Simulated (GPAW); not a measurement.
## A GW chain in GPAW: Bi2SO2 (Pnnm)

Wanted: ground state, empty states, screening and self-energy for Bi2SO2 (Pnnm).

Calculated with GPAW 26.7.0; LDA and many-body steps on it, plane waves.

Most raw output is cut from this account.

### 1. Starting point

The structure is orthorhombic, space group Pnnm (No. 58). The conventional cell has a = 3.877 Å, b = 11.964 Å, c = 3.843 Å, α = 90.00°, β = 90.00°, γ = 90.00°. Nearest to Bi lie 4 O at 2.24 to 2.38 Å and 2 S at 3.05 Å. Nearest to S lie 4 Bi at 3.05 Å. Nearest to O lie 4 Bi at 2.24 to 2.38 Å. Farther neighbours and most contacts between anions are not listed.

The cell and positions are those that the Materials Project relaxed with its own functionals (PBE, PBE+U or r2SCAN), kept fixed. Spin-orbit coupling is left out unless a step names it.

### 2. Ground state

This step: GPAW 26.7.0; DFT, LDA, plane waves, PAW.

The ground-state density comes first.

File run.py:

```python
import json
import numpy as np
from gpaw.mpi import world
from ase import Atoms
from gpaw import GPAW, PW, FermiDirac

atoms = Atoms(['Bi', 'Bi', 'Bi', 'Bi', 'S', 'S', 'O', 'O', 'O', 'O'],
    cell=[[3.8772959500, 0.0000000000, 0.0000000000],
      [0.0000000000, 11.9636884400, 0.0000000000],
      [0.0000000000, 0.0000000000, 3.8426028900]],
    scaled_positions=[[0.4193374000, 0.8561208300, 0.5000000000],
      [0.5806626000, 0.1438791700, 0.5000000000],
      [0.9193374000, 0.6438791700, 0.0000000000],
      [0.0806626000, 0.3561208300, 0.0000000000],
      [0.0000000000, 0.0000000000, 0.0000000000],
      [0.5000000000, 0.5000000000, 0.5000000000],
      [0.4409972500, 0.7491085300, 0.0000000000],
      [0.5590027500, 0.2508914700, 0.0000000000],
      [0.9409972500, 0.7508914700, 0.5000000000],
      [0.0590027500, 0.2491085300, 0.5000000000]],
    pbc=(True, True, True))
calc = GPAW(mode=PW(600),
    xc='LDA',
    kpts={'size': (6, 2, 6), 'gamma': True},
    occupations=FermiDirac(0.001),
    nbands=-11,
    convergence={'density': 1e-6, 'bands': -3},
    maxiter=100,
    txt='gs.txt')
atoms.calc = calc
res = {'energy': atoms.get_potential_energy()}
kpts = calc.get_ibz_k_points()
res['kpts'] = kpts
res['eigenvalues'] = [calc.get_eigenvalues(kpt=k) for k in range(len(kpts))]
res['n_electrons'] = calc.get_number_of_electrons()
calc.write('gs.gpw')

if world.rank == 0:
    with open('result.json', 'w') as f:
        json.dump(res, f, default=lambda x: x.tolist())
```

On the command line:

```console
mpirun -n 8 gpaw python run.py
```

It took 36 s on 8 MPI ranks of AMD EPYC 9R45, shared host; peak memory 2.2 GiB.

Numbers from this step:

| Quantity | Value |
| --- | --- |
| total energy | -64.6550 eV |
| gap | 0.7375 eV |
| k of the valence top | 0.5, 0.5, 0 |
| k of the conduction bottom | 0, 0, 0 |
| least direct gap | 1.074 eV |

The gap is indirect, with the least direct gap 0.34 eV higher.

### 3. Empty states on the mesh, 4×1×4 mesh, 222 bands

The sums over transitions need many empty states on a uniform mesh; this step solves for them.

File run.py:

```python
import json
import numpy as np
from gpaw.mpi import world
from gpaw import GPAW

calc = GPAW('gs.gpw').fixed_density(kpts={'size': (4, 1, 4), 'gamma': True},
    nbands=259,
    convergence={'bands': 222},
    txt='nscf.txt')
calc.write('full.gpw', mode='all')
res = {}
kpts = calc.get_ibz_k_points()
res['kpts'] = kpts
res['eigenvalues'] = [calc.get_eigenvalues(kpt=k) for k in range(len(kpts))]
res['n_electrons'] = calc.get_number_of_electrons()

if world.rank == 0:
    with open('result.json', 'w') as f:
        json.dump(res, f, default=lambda x: x.tolist())
```

On the command line:

```console
mpirun -n 8 gpaw python run.py
```

Elapsed: 33 s, on 8 MPI ranks; peak memory 2 GiB.

Numbers from this step:

```yaml
gap: 0.7403 eV
k_of_the_valence_top: 0.5, 0, 0
k_of_the_conduction_bottom: 0, 0, 0
least_direct_gap: 1.074 eV
k_points_computed: 9
lowest_point_of_the_top_converged_band_above_the_valence_top: 48.82 eV
```

On this mesh the gap is 0.740 eV.

### 4. Screening and self-energy, 4×1×4 mesh, 212 bands, screening to 65 eV

Now the one-shot GW correction: screening in the RPA, then the self-energy of the levels asked for.

This step: G0W0 on LDA, plane waves, PAW.

File run.py:

```python
import json
import numpy as np
from gpaw.mpi import world
from gpaw.response.g0w0 import G0W0

gw = G0W0('full.gpw',
    filename='gw',
    kpts=[0, 6],
    bands=(46, 50),
    ecut=65,
    nbands=212,
    integrate_gamma='WS',
    ppa=True)
gw.calculate()
res = {mode: {k: v for k, v in r.items() if k != 'sigma_eskwn'}
       for mode, r in gw.all_results.items()}

if world.rank == 0:
    with open('result.json', 'w') as f:
        json.dump(res, f, default=lambda x: x.tolist())
```

On the command line:

```console
mpirun -n 8 gpaw python run.py
```

Elapsed: 50 s, on 8 MPI ranks; peak memory 4.7 GiB; 6.6 min of CPU time.

Numbers from this step:

```yaml
g0w0_gap_on_the_points_computed: 1.090 eV
least_direct_g0w0_gap_on_the_computed_points: 1.772 eV
z_at_the_valence_top: 0.7817
z_at_the_conduction_bottom: 0.8166
starting_gap_on_the_mesh: 0.7403 eV
k_of_the_valence_top: 0.5, 0, 0
k_of_the_conduction_bottom: 0, 0, 0
```

The gap on the mesh goes from 0.74 eV to 1.09 eV, a correction of +0.35 eV.

Limits: finite bands, cutoff and mesh; model gap, bands may invert with spin-orbit coupling; no spin-orbit coupling; coarse k mesh. v1 is the top filled band, c1 the lowest empty one. The levels before and after the correction (eV, zero at the valence-band top of each column):

```csv
,conduction bottom,valence top
Kohn-Sham,0.74,0.00
G0W0,1.09,0.00
```

```csv
,level,energy (eV)
Kohn-Sham,Γ v2,-0.421
Kohn-Sham,Γ v1,-0.333
Kohn-Sham,Γ c1,0.740
Kohn-Sham,Γ c2,1.369
Kohn-Sham,(0.5 0 0) v2-v1,0.000
Kohn-Sham,(0.5 0 0) c1-c2,2.747
G0W0,Γ v2,-0.832
G0W0,Γ v1,-0.681
G0W0,Γ c1,1.090
G0W0,Γ c2,1.985
G0W0,(0.5 0 0) v2-v1,0.000
G0W0,(0.5 0 0) c1-c2,3.259
```

### 5. Where the time went

Times are wall times on 8 MPI ranks of AMD EPYC 9R45, shared host, good to a factor of about two.

```csv
step,time,share,memory (GiB)
ground state,36 s,30 %,2.2
empty states on the mesh,33 s,28 %,2.0
screening and self-energy,50 s,42 %,4.7
```

### 6. Summary of results

```yaml
lda_gap: 0.74 eV, indirect
g0w0_gap_on_the_mesh: 1.09 eV
gw_settings: 4×1×4 mesh, 212 bands, screening to 65 eV, Godby-Needs plasmon pole
known_limits: not at the basis limit; no spin-orbit coupling; coarse k mesh
```

G0W0 moves the gap on the mesh from 0.74 eV to 1.09 eV (+0.35 eV), with Z of 0.78 and 0.82 at the edges. Only 2 of the mesh's irreducible points were corrected, so a valley elsewhere could overtake. Bands and cutoff are finite, so the gap is not at the basis limit. The miss can reach some tenths of an eV and take either sign; the mesh is an error of its own. These stock PAW sets were not made for GW. In the G0W0 run levels were corrected at 2 k points alone, so a gap called «on the mesh» is the least over those, and an edge elsewhere would be missed. The 4×1×4 mesh is coarse for this cell, which bears on the long-range parts of exchange and screening. Where an edge is built on 6p states of lead, bismuth or thallium, scalar-relativistic gaps usually stand too wide, by a few tenths to over one eV. The many-body steps are scalar-relativistic: spin-orbit coupling is not in them.

[Paths, hosts, dates, memory and timing lines, banners, echoed tables and standing remarks are left out of the program output.]

[Logs are printed without paths, hosts, clocks, repeated set-up lines and the standing remarks that a program may print on its own settings, such as how far it seeks lower states.]

[Runs of the session that timed out or met a known fault of the program may be left out.]

[Hosts, paths, dates, database ids (printed as entryN), source tags and the programs' standing remarks are cut or masked in the printed files.]
